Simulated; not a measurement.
**LaRhO3 (Pnma): how G0W0 depends on its starting point**

One-shot GW is not self-consistent; how far does the start matter for LaRhO3 (Pnma)?

Method: G0W0 on several functionals, plane waves, PAW.

In doubt: masses and optical values from hybrid runs of this build are listed as unsure (steps 3, 4), which bears on the screening that GW takes from such a start.

## 1. Starting point

Symmetry: Pnma, No. 62, orthorhombic system. Conventional cell: a = 5.700 Å, b = 7.897 Å, c = 5.524 Å, α = 90.00°, β = 90.00°, γ = 90.00°. Nearest to La lie 8 O at 2.37 to 2.75 Å. Rh has 6 O at 2.04 to 2.07 Å nearest. O has 2 Rh at 2.05 to 2.07 Å and 3 La at 2.40 to 2.75 Å nearest. O has 2 Rh at 2.04 Å and 2 La at 2.37 to 2.48 Å nearest. Farther neighbours and most contacts between anions are not listed.

The cell and positions come from the Crystallography Open Database and are kept as given unless a step says otherwise. Spin-orbit coupling is left out unless a step names it. The default PAW set here is soft_2. Its files were made with PBE.

## 2. G0W0 on LDA

Now the one-shot GW correction: screening in the RPA, then the self-energy of the levels asked for.

This step: G0W0 on LDA, plane waves, PAW.

Input file input.yaml:

```yaml
crystal:
  lattice:
    - [5.7005, 0.0, 0.0]
    - [0.0, 7.8968, 0.0]
    - [0.0, 0.0, 5.5242]
  atoms:
    - { symbol: La, position: [0.44296, 0.25, 0.51397] }
    - { symbol: La, position: [0.05704, 0.75, 0.01397] }
    - { symbol: La, position: [0.94296, 0.25, 0.98603] }
    - { symbol: La, position: [0.55704, 0.75, 0.48603] }
    - { symbol: Rh, position: [0.0, 0.0, 0.5] }
    - { symbol: Rh, position: [0.5, 0.0, 0.0] }
    - { symbol: Rh, position: [0.5, 0.5, 0.0] }
    - { symbol: Rh, position: [0.0, 0.5, 0.5] }
    - { symbol: O, position: [0.2022, 0.0475, 0.803] }
    - { symbol: O, position: [0.2978, 0.9525, 0.303] }
    - { symbol: O, position: [0.7022, 0.4525, 0.697] }
    - { symbol: O, position: [0.7978, 0.5475, 0.197] }
    - { symbol: O, position: [0.7978, 0.9525, 0.197] }
    - { symbol: O, position: [0.7022, 0.0475, 0.697] }
    - { symbol: O, position: [0.2978, 0.5475, 0.303] }
    - { symbol: O, position: [0.2022, 0.4525, 0.803] }
    - { symbol: O, position: [0.0204, 0.25, 0.4082] }
    - { symbol: O, position: [0.4796, 0.75, 0.9082] }
    - { symbol: O, position: [0.5204, 0.25, 0.0918] }
    - { symbol: O, position: [0.9796, 0.75, 0.5918] }
kpoints:
  mp_grid: { grid: [2, 2, 2] }
hamiltonian:
  xc: lda
scf:
  occupations: { method: fixed }
gw:
  n_empty_bands: 434
  ecut_chi: 84
  qp_bands: [v4, c4]
  qp_kpoints: band_edges
  screening: { model: contour_deformation }
```

The run is started by

```bash
$ dft run input.yaml --threads 24 --pin off --max-ram 82944MiB --backend cuda --events-out ev --progress --plain --runs-dir out --devices 1 --max-vram 78GiB
```

Numbers of over 12 decimals in the logs are rounded to 6 here.

The log of the run:

```text
GPUs: using 1 of 1 available (devices: 1).
Engine: dft, aarch64-unknown-linux-gnu
Pseudopotentials: kind: paw
Pseudopotential: La, paw, valence charge 11, recommended cutoff 420 eV (normal), La.paw
Pseudopotential: Rh, paw, valence charge 17, recommended cutoff 420 eV (normal), Rh.paw
Pseudopotential: O, paw, valence charge 6, recommended cutoff 420 eV (normal), O.paw
Functional definition: SPW92
  exchange = slater_x
  correlation = pw_c
[...]
Crystal: 20 atoms, lattice volume = 248.676 Å³
Basis set: ecut = 420 eV, 4875 PW (Γ)
Bands: 112, of which v1, the nominal top of the filled ones, is band 92 counted from 1 (91 counted from 0)
Symmetry: 8 space group operations
Space group: Pnma (ITA 62), of the structure as read, at distance tolerance 6.3e-5 Å
k-points: 8
Non-local potential: La, projectors of the file, l = 0: 3, l = 1: 2, l = 2: 2, l = 3: 3
Non-local potential: Rh, projectors of the file, l = 0: 3, l = 1: 2, l = 2: 2, l = 3: 1
Non-local potential: O, projectors of the file, l = 0: 2, l = 1: 2, l = 2: 1
PAW form: soft (Blöchl's): semilocal exchange-correlation on the pseudo side does not see the compensation charge
PAW frozen core: La, regenerated for the run's functional, and the local potential with it (the file was generated under x = pbe(κ = 0.804, μ = 0.219515), c = pbe(β = 0.066725))
PAW frozen core: Rh, regenerated for the run's functional, and the local potential with it (the file was generated under x = pbe(κ = 0.804, μ = 0.219515), c = pbe(β = 0.066725))
PAW frozen core: O, regenerated for the run's functional, and the local potential with it (the file was generated under x = pbe(κ = 0.804, μ = 0.219515), c = pbe(β = 0.066725))
PAW one-centre angular grid: La, 590 points (default); XC on 64 Gauss nodes
PAW one-centre angular grid: Rh, 590 points (default); XC on 64 Gauss nodes
PAW one-centre angular grid: O, 110 points (default); XC on 64 Gauss nodes
Initial density: superposition of atomic densities (neutral atoms: chi_scale 0, normalization atom), corrected by the library's trained network
Initial wavefunctions: pseudopotential atomic-orbital guess
[...]
Functional: x = slater, c = lda
SCF iter   1: F=—  HF=-56096.789886 eV  |F-HF|=—  |Δ(HF+E_count)|=         —  Δρ=1.88e-2  dr2=7.38e-1  ethr=1.77e-3  ⟨swp⟩=4.0  Hψ=2765  notcnv=0  defer=132
preconditioner: auto → Resta (q_TF=auto, 2.595 Å⁻¹)  ε∞=8.1  [insulator: Δε(μ)=0.567 eV  Ē_g=10.616 eV  n_scr=66 (ndim 8)  ℏωp=28.3 eV  f_vac=0.000  ε∞_Penn≈8.1]
SCF iter   2: F=—  HF=-56096.623259 eV  |F-HF|=—  |Δ(HF+E_count)|=   1.67e-1  Δρ=6.68e-3  dr2=6.69e-2  ethr=4.01e-4  ⟨swp⟩=2.5  Hψ=1631  notcnv=0  defer=130
SCF iter   3: F=—  HF=-56096.611223 eV  |F-HF|=—  |Δ(HF+E_count)|=   1.20e-2  Δρ=3.14e-3  dr2=1.42e-2  ethr=3.63e-5  ⟨swp⟩=2.1  Hψ=1229  notcnv=0  defer=140
SCF iter   4: F=—  HF=-56096.608345 eV  |F-HF|=—  |Δ(HF+E_count)|=   2.88e-3  Δρ=1.52e-3  dr2=4.16e-3  ethr=7.71e-6  ⟨swp⟩=2.0  Hψ=1482  notcnv=0  defer=140
SCF iter   5: F=—  HF=-56096.607339 eV  |F-HF|=—  |Δ(HF+E_count)|=   1.01e-3  Δρ=3.55e-4  dr2=2.97e-4  ethr=2.26e-6  ⟨swp⟩=2.0  Hψ=1250  notcnv=0  defer=140
SCF iter   6: F=—  HF=-56096.607291 eV  |F-HF|=—  |Δ(HF+E_count)|=   4.76e-5  Δρ=8.06e-5  dr2=1.68e-5  ethr=1.62e-7  ⟨swp⟩=2.0  Hψ=1405  notcnv=0  defer=117
SCF iter   7: F=—  HF=-56096.607290 eV  |F-HF|=—  |Δ(HF+E_count)|=   1.38e-6  Δρ=4.60e-5  dr2=4.50e-6  ethr=9.11e-9  ⟨swp⟩=2.0  Hψ=1425  notcnv=0  defer=113
SCF iter   8: F=—  HF=-56096.607289 eV  |F-HF|=—  |Δ(HF+E_count)|=   8.32e-7  Δρ=7.97e-6  dr2=1.49e-7  ethr=2.45e-9  ⟨swp⟩=2.1  Hψ=1202  notcnv=0  defer=113
SCF iter   9: F=-56096.607289 eV  HF=-56096.607289 eV  |F-HF|=2.80e-9  |Δ(HF+E_count)|=   1.15e-8  Δρ=1.37e-6  dr2=6.51e-9  ethr=5.43e-11  ⟨swp⟩=14.1  Hψ=3531  notcnv=0
SCF 1 converged in 9 iterations: F = -56096.607289 eV  dr2 = 6.51e-9
  greatest PAW one-centre occupation: 1.000 electrons in one spin orbital (limit 2), on the Rh atom at site 7 (counted from 0), in its partial waves of l = 0
[...]
NSCF: frozen V_eff on 8 k-points
[...]
SCF converged after 9 iterations
[...]
0    96     14.7096   -21.3379    -4.1304   -26.5776  0.6759    15.8684    15.8189  root
     1    89     13.0445   -29.5141     4.3748   -25.5620  0.6628    13.4561    13.4671  root
     1    90     13.0445   -29.5141     4.3748   -25.5620  0.6628    13.4561    13.4671  root
     1    91     13.4796   -29.8040     4.8236   -25.3374  0.6811    13.8306    13.8366  root
     1    92     13.4796   -29.8040     4.8236   -25.3374  0.6811    13.8306    13.8366  root
     1    93     14.4903   -21.7691    -3.6088   -26.4332  0.6919    15.6207    15.5457  root
     1    94     14.4903   -21.7691    -3.6088   -26.4332  0.6919    15.6207    15.5457  root
     1    95     15.5481   -20.6841    -4.5999   -26.4554  0.6498    16.6791    16.7196  root
     1    96     15.5481   -20.6841    -4.5999   -26.4554  0.6498    16.6791    16.7196  root
     2    89     13.3531   -29.7760     4.6100   -25.5422  0.6810    13.7229    13.7293  root
     2    90     13.3531   -29.7760     4.6100   -25.5422  0.6810    13.7229    13.7293  root
     2    91     13.4949   -29.9269     4.9740   -25.2952  0.6764    13.8305    13.8372  root
     2    92     13.4949   -29.9269     4.9740   -25.2952  0.6764    13.8305    13.8372  root
     2    93     14.2641   -23.2747    -2.2741   -26.5350  0.6870    15.2837    15.2502  root
     2    94     14.2641   -23.2747    -2.2741   -26.5350  0.6870    15.2837    15.2502  root
     2    95     14.9249   -20.6441    -4.3937   -26.1803  0.6714    16.0858    16.0674  root
     2    96     14.9249   -20.6441    -4.3937   -26.1803  0.6714    16.0858    16.0674  root
     3    89     12.9924   -29.5847     4.9174   -25.0313  0.6525    13.3482    13.3565  root
     3    90     12.9924   -29.5847     4.9174   -25.0313  0.6525    13.3482    13.3565  root
     3    91     13.1966   -29.2069     4.5130   -25.0678  0.6770    13.5638    13.5705  root
     3    92     13.1966   -29.2069     4.5130   -25.0678  0.6770    13.5638    13.5705  root
     3    93     15.4980   -20.3610    -4.7391   -26.3194  0.6574    16.6854    16.7173  root
     3    94     15.4980   -20.3610    -4.7391   -26.3194  0.6574    16.6854    16.7173  root
     3    95     15.5421   -20.6321    -4.5719   -26.3788  0.6583    16.6868    16.7169  root
[...]
7    89     13.3311   -29.8218     4.8963   -25.2707  0.6707    13.6690    13.6763  root
     7    90     13.3311   -29.8218     4.8963   -25.2707  0.6707    13.6690    13.6763  root
     7    91     13.3311   -29.8218     4.8963   -25.2707  0.6707    13.6690    13.6763  root
     7    92     13.3311   -29.8218     4.8963   -25.2707  0.6707    13.6690    13.6763  root
     7    93     14.5005   -21.3898    -3.8723   -26.3579  0.6868    15.6501    15.5962  root
     7    94     14.5005   -21.3898    -3.8723   -26.3579  0.6868    15.6501    15.5962  root
     7    95     14.5005   -21.3898    -3.8723   -26.3579  0.6868    15.6501    15.5962  root
     7    96     14.5005   -21.3898    -3.8723   -26.3579  0.6868    15.6501    15.5962  root
```

Elapsed: 7.1 s, on 1 × NVIDIA GB200 (shared by 2 runs) with 24 threads of Arm Neoverse V2, shared host; peak memory 2 GiB; 18 s of CPU time.

In the SCF lines HF is the Harris–Foulkes energy and dr2 the Hartree energy of the density residual, in eV; the loop may stop once dr2 is under the threshold and the program's other checks hold. Hψ counts applications of the Hamiltonian.

Numbers from this step:

- bands summed: 526
- RPA ε∞ on this mesh (eigenvalues): 7.591, 8.105, 8.641
- plane waves in the screening matrix: 431
- q-points in the mesh: 8
- G0W0 gap on the mesh: 1.097 eV
- k of the valence top: 0, 0, 0
- k of the conduction bottom: 0, 0, 0
- starting gap on the mesh: 0.5396 eV
- Z at the valence top: 0.6872
- Z at the conduction bottom: 0.6874
- least direct G0W0 gap on the computed points: 1.097 eV

The gap on the mesh goes from 0.54 eV to 1.10 eV, a correction of +0.56 eV. Between the two edge states, bare exchange in place of the xc potential would open the gap by 7.22 eV, and correlation takes back 6.66 eV.

## 3. G0W0 on HSE06

The same correction from a different start measures what one shot leaves open.

This step: G0W0 on HSE06, plane waves, PAW.

input.yaml: that of step 2 with these lines changed.

```diff
@@ -29,3 +29,3 @@
 hamiltonian:
-  xc: lda
+  xc: hse06
 scf:
```

The log of the run:

```text
exact exchange: scf.exx.singularity resolves to wigner_seitz, which cuts the screened interaction at the faces of the exchange supercell's Wigner-Seitz cell, so that each pair interacts once, at the shortest of its separations (the periodic images that this leaves out come, for a point-like exchange hole, to about 0.001 eV on a filled level). The cut falls within the interaction's reach, and what an exchange supercel [...]
GPUs: using 1 of 1 available (devices: 1).
[...]
davidson cushion auto → on  (no smearing: the cushion is to keep the highest requested band from converging to the state above it; pin scf.eigensolver.cushion to override)
[...]
Crystal: 20 atoms, lattice volume = 248.676 Å³
Basis set: ecut = 420 eV, 4875 PW (Γ)
Bands: 112, of which v1, the nominal top of the filled ones, is band 92 counted from 1 (91 counted from 0)
[... 1 set-up line as in the run before ...]
[...]
k-points: 8
[...]
SCF iter   1: F=—  HF=-57433.864524 eV  |F-HF|=—  |Δ(HF+E_count)|=         —  Δρ=6.70e-3  dr2=2.42e-2  ethr=1.77e-3  ⟨swp⟩=5.1  Hψ=4187  notcnv=0
[...]
hybrid outer 1: dexx = +4.397e-1 eV, tail = 1.65e-3 eV
[...]
SCF 3 converged in 8 iterations: F = -57458.935189 eV  dr2 = 6.45e-9
hybrid outer 2: dexx = +3.239e-4 eV, tail = 2.14e-6 eV, Δε = 1.73e-2 eV (about 6.86e-4 eV left of the loop's levels)
[...]
SCF 4 converged in 3 iterations: F = -57458.935206 eV  dr2 = 2.95e-8
[...]
0    96     15.7363   -19.9178    -4.4713   -25.3391  0.7725    16.7026    16.6863  root
     1    89     12.0955   -30.5135     4.6668   -26.6455  0.7595    12.8844    12.8944  root
     1    90     12.0955   -30.5135     4.6668   -26.6455  0.7595    12.8844    12.8944  root
     1    91     12.4979   -30.3675     4.7511   -26.4080  0.7657    13.2807    13.2895  root
     1    92     12.4979   -30.3675     4.7511   -26.4080  0.7657    13.2807    13.2895  root
     1    93     15.4138   -20.3546    -4.2056   -25.5320  0.7754    16.4004    16.3855  root
     1    94     15.4138   -20.3546    -4.2056   -25.5320  0.7754    16.4004    16.3855  root
     1    95     16.6685   -19.5524    -4.6429   -25.1163  0.7475    17.6052    17.5894  root
[...]
7    93     15.4566   -20.0909    -4.3257   -25.3903  0.7743    16.4456    16.4301  root
     7    94     15.4566   -20.0909    -4.3257   -25.3903  0.7743    16.4456    16.4301  root
     7    95     15.4566   -20.0909    -4.3257   -25.3903  0.7743    16.4456    16.4301  root
     7    96     15.4566   -20.0909    -4.3257   -25.3903  0.7743    16.4456    16.4301  root
```

The job ended after 30 s (1 × NVIDIA GB200 (shared by 2 runs) with 24 threads; peak memory 2.8 GiB; 98 s of CPU time).

This step gave:

```yaml
bands_summed: 526
rpa_eps_infinity_on_this_mesh_eigenvalues: 5.163, 5.176, 5.250
plane_waves_in_the_screening_matrix: 431
q_points_in_the_mesh: 8
g0w0_gap_on_the_mesh: 2.351 eV
k_of_the_valence_top: 0, 0, 0
k_of_the_conduction_bottom: 0, 0, 0
starting_gap_on_the_mesh: 2.126 eV
z_at_the_valence_top: 0.7685
z_at_the_conduction_bottom: 0.7775
least_direct_g0w0_gap_on_the_computed_points: 2.351 eV
```

Against the run with 2×2×2 mesh, 434 empty bands, screening to 84 eV on LDA, the gap moves by +1.25 eV, while the start moved by +1.59 eV.

## 4. G0W0 on PBE0

This step: G0W0 on PBE0, plane waves, PAW.

input.yaml: that of step 3 with these lines changed.

```diff
@@ -29,3 +29,3 @@
 hamiltonian:
-  xc: hse06
+  xc: pbe0
 scf:
```

The log of the run:

```text
GPUs: using 1 of 1 available (devices: 1).
[...]
Crystal: 20 atoms, lattice volume = 248.676 Å³
Basis set: ecut = 420 eV, 4875 PW (Γ)
Bands: 112, of which v1, the nominal top of the filled ones, is band 92 counted from 1 (91 counted from 0)
[... 1 set-up line as in the run before ...]
[...]
k-points: 8
[...]
1    93     15.7878   -20.2989    -4.1034   -25.1325  0.7919    16.5238    16.5180  root
     1    94     15.7878   -20.2989    -4.1034   -25.1325  0.7919    16.5238    16.5180  root
     1    95     17.0581   -19.5081    -4.4825   -24.7010  0.7760    17.7789    17.7684  root
[...]
7    93     15.8342   -20.0421    -4.2151   -24.9907  0.7909    16.5737    16.5677  root
     7    94     15.8342   -20.0421    -4.2151   -24.9907  0.7909    16.5737    16.5677  root
     7    95     15.8342   -20.0421    -4.2151   -24.9907  0.7909    16.5737    16.5677  root
     7    96     15.8342   -20.0421    -4.2151   -24.9907  0.7909    16.5737    16.5677  root
```

It took 32 s on 1 × NVIDIA GB200 (shared by 2 runs) with 24 threads; peak memory 2.9 GiB; 1.8 min of CPU time.

Numbers from this step:

* bands summed: 526
* RPA ε∞ on this mesh (eigenvalues): 4.770, 4.789, 4.847
* plane waves in the screening matrix: 431
* G0W0 gap on the mesh: 2.612 eV
* k of the valence top: 0, 0, 0
* k of the conduction bottom: 0, 0, 0
* starting gap on the mesh: 2.894 eV
* least direct G0W0 gap on the computed points: 2.612 eV

Against the run with 2×2×2 mesh, 434 empty bands, screening to 84 eV on HSE06, the gap moves by +0.26 eV, while the start moved by +0.77 eV.

## 5. The starts together

All on the 2×2×2 mesh with 434 empty bands and screening to 84 eV. Times are wall times on 1 × NVIDIA GB200 (shared by 2 runs) with 24 threads of Arm Neoverse V2, shared host, good to a factor of about two.

```csv
start,starting gap (eV),shift (eV),G0W0 gap (eV),RPA ε∞ (harmonic mean),"Z (valence, conduction)",time
LDA,0.54,+0.56,1.10,8.09,"0.69, 0.69",7.1 s
HSE06,2.13,+0.23,2.35,5.20,"0.77, 0.78",30 s
PBE0,2.89,−0.28,2.61,4.80,"0.78, 0.79",32 s
```

How the two edges are built up, in eV (the quasiparticle level is the starting level plus Σx plus Σc less Vxc):

| run | edge | start | Σx | Σc | Vxc | Z | QP |
| --- | --- | --- | --- | --- | --- | --- | --- |
| LDA | valence top | 13.72 | -30.17 | 4.65 | -25.92 | 0.69 | 14.11 |
| LDA | conduction bottom | 14.26 | -23.55 | -2.02 | -26.52 | 0.69 | 15.21 |
| HSE06 | valence top | 12.75 | -30.75 | 4.70 | -26.84 | 0.77 | 13.55 |
| HSE06 | conduction bottom | 14.87 | -21.12 | -3.88 | -26.02 | 0.78 | 15.90 |
| PBE0 | valence top | 12.34 | -30.75 | 4.58 | -27.23 | 0.78 | 13.40 |
| PBE0 | conduction bottom | 15.24 | -21.03 | -3.82 | -25.62 | 0.79 | 16.01 |

For a hybrid start, Vxc holds its share of exact exchange.

## 6. Outcome

```yaml
g0w0_lda: 1.10 eV (start 0.54 eV)
g0w0_hse06: 2.35 eV (start 2.13 eV)
g0w0_pbe0: 2.61 eV (start 2.89 eV)
known_limits: not at the basis limit; f levels unsure; no spin polarisation; d states lean on the start; no spin-orbit coupling; coarse k mesh
```

In words: The starting gaps span 2.35 eV and the G0W0 gaps 1.51 eV. Between LDA and PBE0, 1.51 eV of the 2.35 eV survives, 64 %. PBE0 screens less than LDA (ε∞ 4.80 against 8.09). Of the 1.51 eV by which its G0W0 gap is higher, the correlation part gives −1.74 eV, and exchange with the one-particle terms, which follow the orbitals, +3.26 eV. On PBE0 the correction is negative: that start lies above its own G0W0 value. The smallest correction, +0.23 eV, is on HSE06, the start nearest to reproducing itself, though another is as near within the errors. Bands and cutoff are finite, so the gap is not at the basis limit. The miss can reach some tenths of an eV and take either sign; the mesh is an error of its own. The 2×2×2 mesh is coarse for this cell (its supercell is 11 Å along the shortest edge). The RPA ε∞ on it, from the LDA start, is 7.59, 8.11 and 8.64; such meshes misread the long-range screening, most where the gap is narrow. The program warns that the mesh is coarse for exact exchange, which bears on the hybrid start's gap. Empty 4f levels lie among the conduction bands. Their place in the start is unsure; it enters the screening, and the edge itself where they lie low. The runs have no spin polarisation. For a closed low-spin shell that is the natural state; where a d or f shell is open it is a constraint, and the gap is then not the crystal's own. With d states at the gap, one-shot GW leans hard on its start. The many-body steps are scalar-relativistic: spin-orbit coupling is not in them.

[Paths, hosts, dates, memory and timing lines, banners, echoed tables and standing remarks are left out of the program output.]

[Logs are printed without paths, hosts, clocks, repeated set-up lines and the standing remarks that a program may print on its own settings, such as how far it seeks lower states.]

[Runs of the session that timed out or met a known fault of the program may be left out.]

[Cells called generated may have been cut or substituted from an entry of the Crystallography Open Database or the Materials Project.]

[Hosts, paths, dates, database ids (printed as entryN), source tags and the programs' standing remarks are cut or masked in the printed files.]
